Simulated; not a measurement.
Consider EuZnGe, space group P-6m2.

```cif
data_structure
_symmetry_space_group_name_H-M 'P 1'
_symmetry_Int_Tables_number 1
_cell_length_a 4.2956
_cell_length_b 4.2956
_cell_length_c 8.9268
_cell_angle_alpha 90.000
_cell_angle_beta 90.000
_cell_angle_gamma 120.000
_cell_volume 142.65
loop_
_atom_site_label
_atom_site_type_symbol
_atom_site_fract_x
_atom_site_fract_y
_atom_site_fract_z
_atom_site_occupancy
Eu1 Eu 0.00000 0.00000 0.00000 1
Eu2 Eu 0.00000 0.00000 0.50000 1
Zn3 Zn 0.33333 0.66667 0.25000 1
Zn4 Zn 0.33333 0.66667 0.75000 1
Ge5 Ge 0.66667 0.33333 0.25000 1
Ge6 Ge 0.66667 0.33333 0.75000 1
```

Computed with an electronic-structure code: PBEsol with U = 6 eV on Eu f; plane-wave spin-polarised DFT, collinear, default PAW files, self-consistent single point. Settings: cutoff 420 eV, 10×10×5 k-mesh, Fermi-Dirac occupations, smearing width 0.1 eV, search for lower states off, initial order antiferro q=(0,0,1/2) +-, supercell matrix ([1, 0, 0], [0, 1, 0], [0, 0, 2]), start orbitals atoms, PAW set soft 2, starting moments 7 -7 0 0 0 0 μB. Functional: PBEsol with U = 6 eV on Eu f. The cell is a computed entry of a database, at its computed volume; whether it is the phase that this substance takes at low temperature was not checked, so the results belong to this structure alone. The program's own search for lower states was off in the run that this rests on. The 4f shell is half filled, so it carries no orbital moment to first order.

Q: What does the calculation give for the site moment?

By Hund's rule a half-filled 4f shell holds seven parallel spins, so Eu carries about 7 μB. Opposed moments of equal size cancel, so the cell has no net moment. Symmetry leaves 3 kinds of site among the 6 atoms, and equivalent atoms carry values of equal size. Of the site moment by atom, the largest in size is 6.95 μB, on Eu1.

Site moment by atom:

| atom | site moment (μB) |
| --- | --- |
| Eu1 | 6.95 |
| Eu2 | -6.95 |
| Zn3 | 0.00 |
| Zn4 | 0.00 |
| Ge5 | 0.00 |
| Ge6 | 0.00 |

Cost of the run (SCF, PBEsol+U, spin-polarised, EuZnGe, 6 atoms, k-mesh 10×10×5, cutoff 420 eV): 18 s of wall time on 4 threads of Arm Neoverse V2, shared host.

[Logs and program files are shortened in this print: banners, set-up blocks, solver, clock and traceback lines can be left out without a mark of their own.]

[Logs are printed without paths, hosts, clocks, repeated set-up lines and the standing remarks that a program may print on its own settings, such as how far it seeks lower states.]

[Hosts, paths, dates, database ids (printed as entryN), source tags and the programs' standing remarks are cut or masked in the printed files.]

[Where a cell is said to come from a database of computed structures, the database is the Materials Project.]
